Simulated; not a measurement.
# Collinear magnetic orders of hypothetical GdPd2N2

Does hypothetical GdPd2N2 prefer parallel or opposed moments?

Calculated with an electronic-structure code; LDA with U = 6 eV on Gd f; plane-wave spin-polarised DFT, collinear, default PAW files, relaxation of atoms and cell.

## Step 1: Set-up

Symmetry: I4/mmm, No. 139, tetragonal system. The conventional cell has a = 4.001 Å, b = 4.001 Å, c = 10.227 Å, α = 90.00°, β = 90.00°, γ = 90.00°. Nearest to Gd lie 8 N at 3.07 Å. Nearest to N lie 1 N at 2.39 Å and 4 Pd at 2.42 Å and 4 Gd at 3.07 Å. Nearest to Pd lie 4 N at 2.42 Å. invented: CeAs2Pd2 (I4/mmm) with N for As, Gd for Ce. Farther neighbours and most contacts between anions are not listed.

## Step 2: A first, coarse relaxation

Cell and atoms are relaxed together, until forces and stress fall under their thresholds.

Contents of input.yaml:

```yaml
crystal:
  lattice:
    - [-2.000373, 2.000373, 5.113374]
    - [2.000373, -2.000373, 5.113374]
    - [2.000373, 2.000373, -5.113374]
  atoms:
    - { symbol: Gd, position: [0.0, 0.0, 0.0], spin: 7.0 }
    - { symbol: "N", position: [0.616944, 0.616944, 0.0] }
    - { symbol: "N", position: [0.383056, 0.383056, 0.0] }
    - { symbol: Pd, position: [0.25, 0.75, 0.5] }
    - { symbol: Pd, position: [0.75, 0.25, 0.5] }
magnetization:
  spin_polarized: true
kpoints:
  mp_grid: { grid: [8, 8, 8] }
hamiltonian:
  xc: lda
  hubbard: { sites: [{ species: Gd, l: f, u_eff: 6.0 }] }
scf:
  occupations: { method: fermi_dirac, width: 0.1 }
  lower_state_search: "off"
relax:
  adjacent_minimum: "off"
  f_tol: 0.05
  max_steps: 40
  cell: { stress_tol: 0.5 }
```

On the command line:

```
> dft run input.yaml --threads 2 --pin off --max-ram 5120MiB --backend cpu --events-out ev --progress --plain --runs-dir out
```

Numbers of over 12 decimals in the logs are rounded to 6 here.

Log:

```text
basis.fft_grid_basis auto: the FFT boxes are laid along the combinations [[1, 0, 1], [0, 1, 1], [0, 0, 1]] of the cell's own vectors, 4.001, 4.001 and 5.844 Å long. The dense box has 27×27×40 points. Along the cell's own vectors, as sized, it would have 40×40×40, 2.19 times as many. Of the 16 symmetry operations that the crystal satisfies within crystal.symmetry.tolerance (time reversal apart; of a slab, those that k [...]
Gd: projections on atomic orbitals take those of the free atom [Kr 4d10] 4f7 5s2 5p6 5d1 6s2, of charge +0.00 (hamiltonian.pseudopotentials.projection_atoms); the dataset's partial waves leave at most 2.5e-4 of an orbital's norm unspanned inside its sphere
N: projections on atomic orbitals take those of the free atom [He] 2s2 2p3, of charge +0.00 (hamiltonian.pseudopotentials.projection_atoms); the dataset's partial waves leave at most 9.3e-9 of an orbital's norm unspanned inside its sphere
Pd: projections on atomic orbitals take those of the free atom [Ar 3d10] 4s2 4p6 4d10, of charge +0.00 (hamiltonian.pseudopotentials.projection_atoms); the dataset's partial waves leave at most 1.0e-5 of an orbital's norm unspanned inside its sphere
Engine: dft, aarch64-unknown-linux-gnu
Pseudopotentials: kind: paw
Pseudopotential: Gd, paw, valence charge 18, recommended cutoff 420 eV (normal), Gd.paw
Pseudopotential: N, paw, valence charge 5, recommended cutoff 420 eV (normal), N.paw
Pseudopotential: Pd, paw, valence charge 18, recommended cutoff 420 eV (normal), Pd.paw
Functional definition: SPW92
  exchange = slater_x
  correlation = pw_c
Crystal: 5 atoms, lattice volume = 81.845 Å³
Basis set: ecut = 420 eV, 1605 PW (Γ), FFT grids on a1+a3, a2+a3, a3
Bands: 43, of which v1, the nominal top of the filled ones, is band 32 counted from 1 (31 counted from 0)
Symmetry: 16 space group operations
Space group: I4/mmm (ITA 139), of the structure as read, at distance tolerance 4.3e-5 Å
Magnetic group: BNS 139.531 (UNI 1191), of the structure as read, at distance tolerance 4.3e-5 Å
k-points: 59 of 512
Non-local potential: Gd, projectors of the file, l = 0: 3, l = 1: 2, l = 2: 2, l = 3: 3
Non-local potential: N, projectors of the file, l = 0: 2, l = 1: 2, l = 2: 1
Non-local potential: Pd, projectors of the file, l = 0: 2, l = 1: 2, l = 2: 2, l = 3: 1
PAW form: soft (Blöchl's): semilocal exchange-correlation on the pseudo side does not see the compensation charge
PAW frozen core: Gd, regenerated for the run's functional, and the local potential with it (the file was generated under x = pbe(κ = 0.804, μ = 0.219515), c = pbe(β = 0.066725))
PAW frozen core: N, regenerated for the run's functional, and the local potential with it (the file was generated under x = pbe(κ = 0.804, μ = 0.219515), c = pbe(β = 0.066725))
PAW frozen core: Pd, regenerated for the run's functional, and the local potential with it (the file was generated under x = pbe(κ = 0.804, μ = 0.219515), c = pbe(β = 0.066725))
PAW one-centre angular grid: Gd, 590 points (default); XC on 64 Gauss nodes
PAW one-centre angular grid: N, 110 points (default); XC on 64 Gauss nodes
PAW one-centre angular grid: Pd, 590 points (default); XC on 64 Gauss nodes
Initial density: superposition of atomic densities (chi_scale 0.1, normalization cell, long waves kept (reshape's long-wave potential 0.03 eV rms))
Starting moments: Σ|m| = 7 μB on 1 of 5 sites
Initial wavefunctions: pseudopotential atomic-orbital guess
Functional: x = slater, c = lda
SCF iter   1: F=—  HF=-23614.447739 eV  |F-HF|=—  |Δ(HF+E_count)|=         —  Δρ=6.00e-1 (↑3.26e-1 ↓6.00e-1)  dr2=1.28e3  dr2_m=2.40e1  M=2.343 μB ∫|m|=2.609 μB  β_m=0.30  ethr=3.10e-3  ⟨swp⟩=5.4  Hψ=16102  notcnv=0
[...]
relax step   8: F+E_penalty+E_count = -23563.58296987 eV  Δ(F+E_penalty+E_count) = -1.808e-1 eV  max|allowed force component| = 2.065e0 eV/Å  Δτ_max = 0.0105 Å  P = -2.865 GPa  Ω = 65.315 Å³  energy of the carried Pulay correction = +3.543e-2 eV  (10 SCF iters, accepted)
relax step  10: F+E_penalty+E_count = -23563.75190084 eV  Δ(F+E_penalty+E_count) = -7.089e-3 eV  max|allowed force component| = 2.924e-2 eV/Å  Δτ_max = 0.0010 Å  P = +0.341 GPa  Ω = 65.643 Å³  energy of the carried Pulay correction = +3.465e-2 eV  (7 SCF iters, dr2 threshold 5.00e-7 eV, accepted)
relax step  11: F+E_penalty+E_count = -23563.73614110 eV  Δ(F+E_penalty+E_count) = +1.576e-2 eV  max|allowed force component| = 2.611e-2 eV/Å  Δτ_max = 0.0000 Å  P = +0.015 GPa  Ω = 65.643 Å³  stress off target by 2.23e-1 GPa  SCF on the basis re-selected at this cell (its energy is not comparable with the rows above)  (6 SCF iters)
basis re-selected at this cell: Δ(F+E_penalty+E_count) = +1.576e-2 eV, ΔP = -0.326 GPa vs the last step (what re-selecting the basis moved, of the pressure what is left beyond the Pulay correction that the steps carried, after the strain that the cell walked since its last selection, with what the two solves' SCF thresholds leave and, on support functions, any second-order correction that the steps lacked; it is no measure of the basis error at this ecutwfc). The dense FFT grid was sized anew with the basis: this SCF ran on 25×25×40 points, the steps before it on 27×27×40, so part of this shift can come from that change (see relax.cell in the input reference). [rest of the remark cut]
SCF converged after 6 iterations
Magnetization: 7.1262 μB (35.5631 up, 28.4369 down)
Absolute magnetization: 7.2078 μB (∫|ρ↑−ρ↓|, with the PAW one-centre terms)
Spin contamination: 0.0997 ħ² per cell (⟨S²⟩ above its minimum at these occupations)
Per-site moments (μB) at R_I (Å): [(6.987360, 1.111529), (-0.0089302, 0.527668), (-0.0089302, 0.527668), (0.00331308, 1.052290), (0.00331308, 1.052290)]
Free energy (F): -23563.736141 eV
Harris-Foulkes:  -23563.736141 eV  (|F-HF|=3.20e-9)
Internal energy: -23563.648608 eV  (E = F + TS)
E sigma→0 (E₀):  -23563.692374 eV
Entropy (-TS):   -0.087533 eV (-17.507 meV/atom)
Fermi energy:    17.751105 eV
--- Per-component energies (eV) ---
  E_band       = -249.999902
  E_kinetic    = 1697.678308
  E_local      = -5960.634761  (includes V_loc(G=0)·N_el)
  E_nonlocal   = 835.099068
  E_hartree    = 2420.538239
  E_xc         = -687.641795
  E_vxc        = -829.717542  (∫ρ·V_xc dr)
  E_hubbard    = 0.150882  (on-site DFT+U / exact-exchange correction)
  E_vhub       = -20.828633  (the Hubbard potential's part of the band-sum identity)
  E_paw        = -13726.795233  (= ΣΔE_a)
  E_vpaw       = -812.669968  (= ΣTr[D̂ρ^β])
  E_aug_tail   = 0.000553  (compensation charges beyond the density's cutoff)
  E_ewald      = -8144.844457
  E_core_change = 2.800589  (= ΣΔE_core)
  E_smearing   = -0.087533  (= −TS)
  E_closure    = -0.000000  (closes the sum)
  Σ components = -23563.736141   (vs F -23563.736141, Δ=0.00e0)
--- Forces (eV/Å), atoms counted from 1 ---
  atom   1  Gd     0.00000000     0.00000000     0.00000000
  atom   2  N     -0.00000000     0.00000000    -0.02611485
  atom   3  N     -0.00000000     0.00000000     0.02611485
  atom   4  Pd     0.00000000    -0.00000000     0.00000000
  atom   5  Pd     0.00000000    -0.00000000     0.00000000
  max |Σ_I F_I| component: 4.16e-17 eV/Å
--- Stress (GPa, compression-positive) ---
        0.133917       0.000000      -0.000000
        0.000000       0.133917      -0.000000
        0.000000       0.000000      -0.223097
  P = ⅓ Tr σ = 0.0149 GPa (0.149 kbar)
Occupation matrices written to <dir>
--- Relaxed structure (10 steps of the walk, 9 accepted, 1 SCFs on fresh bases) ---
  F+E_penalty+E_count = -23563.73614110 eV   max|allowed force component| = 2.611e-2 eV/Å   (the final SCF, on the basis selected at the relaxed cell)
  cell:  # Å, volume = 65.6430 Å³
    - [-1.850928, 1.850928, 4.790148]
    - [1.850928, -1.850928, 4.790148]
    - [1.850928, 1.850928, -4.790148]
  atoms:
    - { symbol: Gd, position: [5.428035503686785e-19, 5.428035503686787e-19, 0] }
    - { symbol: N, position: [0.566762, 0.566762, 0] }
    - { symbol: N, position: [0.433238, 0.433238, 0] }
    - { symbol: Pd, position: [0.250000, 0.750000, 0.500000] }
    - { symbol: Pd, position: [0.750000, 0.250000, 0.500000] }
```

It took 2.4 min on 2 threads of Arm Neoverse V1, shared host; peak memory 0.72 GiB.

The steps of the relaxation:

| step | energy less that of the first step (eV) | largest force component (eV/Å) | pressure (GPa) | volume (Å³) |
| --- | --- | --- | --- | --- |
| 1 | 0.0000 | 0.2882 | -25.56 | 81.84 |
| 2 | -1.4387 | 0.2554 | -14.10 | 71.08 |
| 3 | -1.8766 | 0.8599 | 4.36 | 63.00 |
| 4 | -1.9643 | 0.7240 | 2.27 | 63.44 |
| 5 | -2.1589 | 1.1912 | 1.22 | 63.40 |
| 6 | -2.9693 | 1.9827 | 3.46 | 63.02 |
| 7 | -1.3336 | 21.6363 | 30.44 | 63.98 |
| 8 | -3.1501 | 2.0646 | -2.87 | 65.32 |
| 9 | -3.3120 | 0.0356 | 2.21 | 64.86 |
| 10 | -3.3190 | 0.0292 | 0.34 | 65.64 |
| 11* | -3.3033 | 0.0261 | 0.01 | 65.64 |

Relaxation steps marked * repeat the geometry before them on a plane-wave basis chosen anew for their cell, so energy and pressure can jump there. Relaxation step 7 was tried and not accepted.

The run keeps the 16 symmetry operations that it works with, so distortions that break them were not tested.

| conventional cell, symmetrised | before | after | change |
| --- | --- | --- | --- |
| a (Å) | 4.001 | 3.702 | -7.5 % |
| b (Å) | 4.001 | 3.702 | -7.5 % |
| c (Å) | 10.227 | 9.580 | -6.3 % |
| volume (Å³/atom) | 16.37 | 13.13 | -19.8 % |

The atoms that moved most (Å, as changes of fractional coordinates times the final cell):

| atom | dx | dy | dz | length |
| --- | --- | --- | --- | --- |
| N2 | 0.000 | 0.000 | -0.481 | 0.481 |
| N3 | 0.000 | 0.000 | 0.481 | 0.481 |

Final coordinates:

```
Gd N Pd
1.0
    -1.85093    1.85093    4.79015
     1.85093   -1.85093    4.79015
     1.85093    1.85093   -4.79015
Gd N Pd
1 2 2
Cartesian
  0.0000 0.0000 0.0000
  0.0000 0.0000 5.4297
  0.0000 0.0000 4.1505
  1.8509 0.0000 2.3951
  0.0000 1.8509 2.3951
```

The relaxation ends with a largest force component of 0.026 eV/Å and a pressure of 0.01 GPa.

## Step 3: Relaxing the structure

This relaxation starts from the cell in which the run before ended, with a plane-wave basis chosen for that cell.

input.yaml, the sections that differ from step 2:

```yaml
crystal:
  lattice:
    - [-1.8509284, 1.8509284, 4.79014776]
    - [1.8509284, -1.8509284, 4.79014776]
    - [1.8509284, 1.8509284, -4.79014776]
  atoms:
    - { symbol: Gd, position: [0.0, 0.0, 0.0], spin: 7.0 }
    - { symbol: "N", position: [0.56676182, 0.56676182, 0.0] }
    - { symbol: "N", position: [0.43323818, 0.43323818, 0.0] }
    - { symbol: Pd, position: [0.25, 0.75, 0.5] }
    - { symbol: Pd, position: [0.75, 0.25, 0.5] }
kpoints:
  mp_grid: { grid: [12, 12, 12] }
relax:
  adjacent_minimum: "off"
  f_tol: 0.01
  max_steps: 60
  cell: {}
# magnetization, hamiltonian, scf: as in step 2
```

Log:

```text
[...]
Crystal: 5 atoms, lattice volume = 65.643 Å³
Basis set: ecut = 420 eV, 1277 PW (Γ), FFT grids on a1+a3, a2+a3, a3
Bands: 43, of which v1, the nominal top of the filled ones, is band 32 counted from 1 (31 counted from 0)
Symmetry: 16 space group operations
[...]
k-points: 163 of 1728
[...]
Starting moments: Σ|m| = 7 μB on 1 of 5 sites
[...]
SCF iter   1: F=—  HF=-23602.363157 eV  |F-HF|=—  |Δ(HF+E_count)|=         —  Δρ=6.48e-1 (↑3.19e-1 ↓6.48e-1)  dr2=9.94e2  dr2_m=2.51e1  M=1.388 μB ∫|m|=1.475 μB  β_m=0.30  ethr=3.10e-3  ⟨swp⟩=5.9  Hψ=48111  notcnv=0
[...]
SCF iter  14: F=-23563.736831 eV  HF=-23563.736831 eV  |F-HF|=8.30e-8  |Δ(HF+E_count)|=   3.25e-9  Δρ=4.99e-6 (↑3.24e-6 ↓4.99e-6)  dr2=8.80e-8  dr2_m=2.07e-9  M=7.133 μB ∫|m|=7.212 μB  ethr=1.56e-10  ⟨swp⟩=4.2  Hψ=45445  notcnv=0
SCF 1 converged in 14 iterations: F = -23563.736831 eV  dr2 = 8.80e-8
[...]
relax step   1: F+E_penalty+E_count = -23563.73683136 eV  Δ(F+E_penalty+E_count) = +0.000e0 eV  max|allowed force component| = 7.285e-3 eV/Å  Δτ_max = 0.0000 Å  P = -0.017 GPa  Ω = 65.643 Å³  (14 SCF iters, dr2 threshold 1.00e-7 eV, accepted)
[...]
relax step   2: F+E_penalty+E_count = -23563.73689068 eV  Δ(F+E_penalty+E_count) = -5.932e-5 eV  max|allowed force component| = 6.277e-3 eV/Å  Δτ_max = 0.0006 Å  P = +0.013 GPa  Ω = 65.625 Å³  energy of the carried Pulay correction = +9.702e-6 eV  (5 SCF iters, dr2 threshold 6.59e-8 eV, accepted)
[...]
relax step   3: F+E_penalty+E_count = -23563.73689180 eV  Δ(F+E_penalty+E_count) = -1.125e-6 eV  max|allowed force component| = 5.999e-3 eV/Å  Δτ_max = 0.0000 Å  P = +0.013 GPa  Ω = 65.625 Å³  stress off target by 3.88e-2 GPa  SCF on the basis re-selected at this cell (its energy is not comparable with the rows above)  (6 SCF iters)
basis re-selected at this cell: Δ(F+E_penalty+E_count) = -1.125e-6 eV, ΔP = +0.000 GPa vs the last step (what re-selecting the basis moved, of the pressure what is left beyond the Pulay correction that the steps carried, after the strain that the cell walked since its last selection, with what the two solves' SCF thresholds leave and, on support functions, any second-order correction that the steps lacked; it is no m [...]
SCF converged after 6 iterations
Magnetization: 7.1334 μB (35.5667 up, 28.4333 down)
Absolute magnetization: 7.2134 μB (∫|ρ↑−ρ↓|, with the PAW one-centre terms)
[...]
Per-site moments (μB) at R_I (Å): [(6.989630, 1.111933), (-0.00876748, 0.527598), (-0.00876748, 0.527598), (0.00348661, 1.051817), (0.00348661, 1.051817)]
Free energy (F): -23563.736892 eV
[...]
Internal energy: -23563.651245 eV  (E = F + TS)
E sigma→0 (E₀):  -23563.694069 eV
Entropy (-TS):   -0.085646 eV (-17.129 meV/atom)
Fermi energy:    17.752388 eV
[...]
--- Forces (eV/Å), atoms counted from 1 ---
  atom   1  Gd     0.00000000     0.00000000     0.00000000
  atom   2  N      0.00000000     0.00000000    -0.00599853
  atom   3  N     -0.00000000    -0.00000000     0.00599853
  atom   4  Pd     0.00000000    -0.00000000     0.00000000
  atom   5  Pd    -0.00000000     0.00000000     0.00000000
  max |Σ_I F_I| component: 8.67e-18 eV/Å
--- Stress (GPa, compression-positive) ---
        0.038791       0.000000       0.000000
        0.000000       0.038791      -0.000000
        0.000000       0.000000      -0.038823
  P = ⅓ Tr σ = 0.0129 GPa (0.129 kbar)
Occupation matrices written to <dir>
--- Relaxed structure (2 steps of the walk, 2 accepted, 1 SCFs on fresh bases) ---
[...]
cell:  # Å, volume = 65.6254 Å³
    - [-1.851655, 1.851655, 4.785109]
    - [1.851655, -1.851655, 4.785109]
    - [1.851655, 1.851655, -4.785109]
  atoms:
    - { symbol: Gd, position: [0, 0, 0] }
    - { symbol: N, position: [0.566823, 0.566823, 0] }
    - { symbol: N, position: [0.433177, 0.433177, 0] }
    - { symbol: Pd, position: [0.25, 0.75, 0.5] }
    - { symbol: Pd, position: [0.75, 0.25, 0.5] }
```

The job ended after 1.7 min (2 threads; peak memory 1.1 GiB; 3.3 min of CPU time).

Relaxation path:

| step | energy less that of the first step (eV) | largest force component (eV/Å) | pressure (GPa) | volume (Å³) |
| --- | --- | --- | --- | --- |
| 1 | 0.0000 | 0.0073 | -0.02 | 65.64 |
| 2 | -0.0001 | 0.0063 | 0.01 | 65.63 |
| 3* | -0.0001 | 0.0060 | 0.01 | 65.63 |

Relaxation steps marked * repeat the geometry before them on a plane-wave basis chosen anew for their cell, so energy and pressure can jump there.

The run keeps the 16 symmetry operations that it works with, so distortions that break them were not tested.

| conventional cell, symmetrised | before | after | change |
| --- | --- | --- | --- |
| a (Å) | 3.702 | 3.703 | +0.0 % |
| b (Å) | 3.702 | 3.703 | +0.0 % |
| c (Å) | 9.580 | 9.570 | -0.1 % |
| volume (Å³/atom) | 13.13 | 13.13 | -0.0 % |

Final coordinates:

```xyz
5
Lattice="-1.8517 1.8517 4.7851 1.8517 -1.8517 4.7851 1.8517 1.8517 -4.7851" Properties=species:S:1:pos:R:3 pbc="T T T"
Gd    0.0000    0.0000    0.0000
N     0.0000    0.0000    5.4246
N     0.0000    0.0000    4.1456
Pd    1.8517    0.0000    2.3926
Pd    0.0000    1.8517    2.3926
```

The cell shrank by 0.0 % in volume.

## Step 4: Start 1: ferro +

The first start has every moment pointing the same way.

input.yaml, the sections that differ from step 3:

```yaml
crystal:
  lattice:
    - [-1.85165542, 1.85165542, 4.78510876]
    - [1.85165542, -1.85165542, 4.78510876]
    - [1.85165542, 1.85165542, -4.78510876]
  atoms:
    - { symbol: Gd, position: [0.0, 0.0, 0.0], spin: 7.0 }
    - { symbol: "N", position: [0.56682317, 0.56682317, 0.0] }
    - { symbol: "N", position: [0.43317683, 0.43317683, 0.0] }
    - { symbol: Pd, position: [0.25, 0.75, 0.5] }
    - { symbol: Pd, position: [0.75, 0.25, 0.5] }
scf:
  occupations: { method: fermi_dirac, width: 0.1 }
checkpoint:
  write: ground.run
  compress: false
  write_wavefunctions: false
  write_every: 100000
# magnetization, kpoints, hamiltonian: as in step 3
# relax: removed
```

Log:

```text
[...]
Crystal: 5 atoms, lattice volume = 65.625 Å³
Basis set: ecut = 420 eV, 1259 PW (Γ), FFT grids on a1+a3, a2+a3, a3
Bands: 43, of which v1, the nominal top of the filled ones, is band 32 counted from 1 (31 counted from 0)
Symmetry: 16 space group operations
[...]
k-points: 163 of 1728
[...]
Starting moments: Σ|m| = 7 μB on 1 of 5 sites
[...]
SCF iter   1: F=—  HF=-23579.680708 eV  |F-HF|=—  |Δ(HF+E_count)|=         —  Δρ=1.91e-1 (↑1.91e-1 ↓1.77e-1)  dr2=2.00e2  dr2_m=1.03e-1  M=7.301 μB ∫|m|=7.557 μB  β_m=0.30  ethr=3.10e-3  ⟨swp⟩=5.9  Hψ=47801  notcnv=0
[...]
SCF iter  12: F=-23563.736892 eV  HF=-23563.736892 eV  |F-HF|=5.46e-8  |Δ(HF+E_count)|=   8.68e-9  Δρ=3.86e-6 (↑3.86e-6 ↓3.69e-6)  dr2=6.16e-8  dr2_m=5.18e-10  M=7.133 μB ∫|m|=7.212 μB  ethr=1.56e-10  ⟨swp⟩=1.7  Hψ=38993  notcnv=0
SCF 1 converged in 12 iterations: F = -23563.736892 eV  dr2 = 6.16e-8
[...]
SCF converged after 12 iterations
Magnetization: 7.1334 μB (35.5667 up, 28.4333 down)
Absolute magnetization: 7.2134 μB (∫|ρ↑−ρ↓|, with the PAW one-centre terms)
[...]
Per-site moments (μB) at R_I (Å): [(6.989631, 1.111933), (-0.00876779, 0.527598), (-0.00876779, 0.527598), (0.00348474, 1.051817), (0.00348474, 1.051817)]
Free energy (F): -23563.736892 eV
[...]
Internal energy: -23563.651246 eV  (E = F + TS)
E sigma→0 (E₀):  -23563.694069 eV
Entropy (-TS):   -0.085645 eV (-17.129 meV/atom)
Fermi energy:    17.752375 eV
[...]
Occupation matrices written to <dir>
```

Run time: 38 s. Hardware: 2 threads; peak memory 1 GiB.

Site moment by atom:

| atom | site moment (μB) |
| --- | --- |
| Gd1 | 6.99 |
| N2 | -0.01 |
| N3 | -0.01 |
| Pd4 | 0.00 |
| Pd5 | 0.00 |

The run ends ferromagnetic, with moments up to 6.99 μB.

(Part 1 of 2 ends here.)

[Logs and program files are shortened in this print: banners, set-up blocks, solver, clock and traceback lines can be left out without a mark of their own.]

[Logs are printed without paths, hosts, clocks, repeated set-up lines and the standing remarks that a program may print on its own settings, such as how far it seeks lower states.]

[Hosts, paths, dates, database ids (printed as entryN), source tags and the programs' standing remarks are cut or masked in the printed files.]

[Where a cell is said to come from a database of computed structures, the database is the Materials Project.]
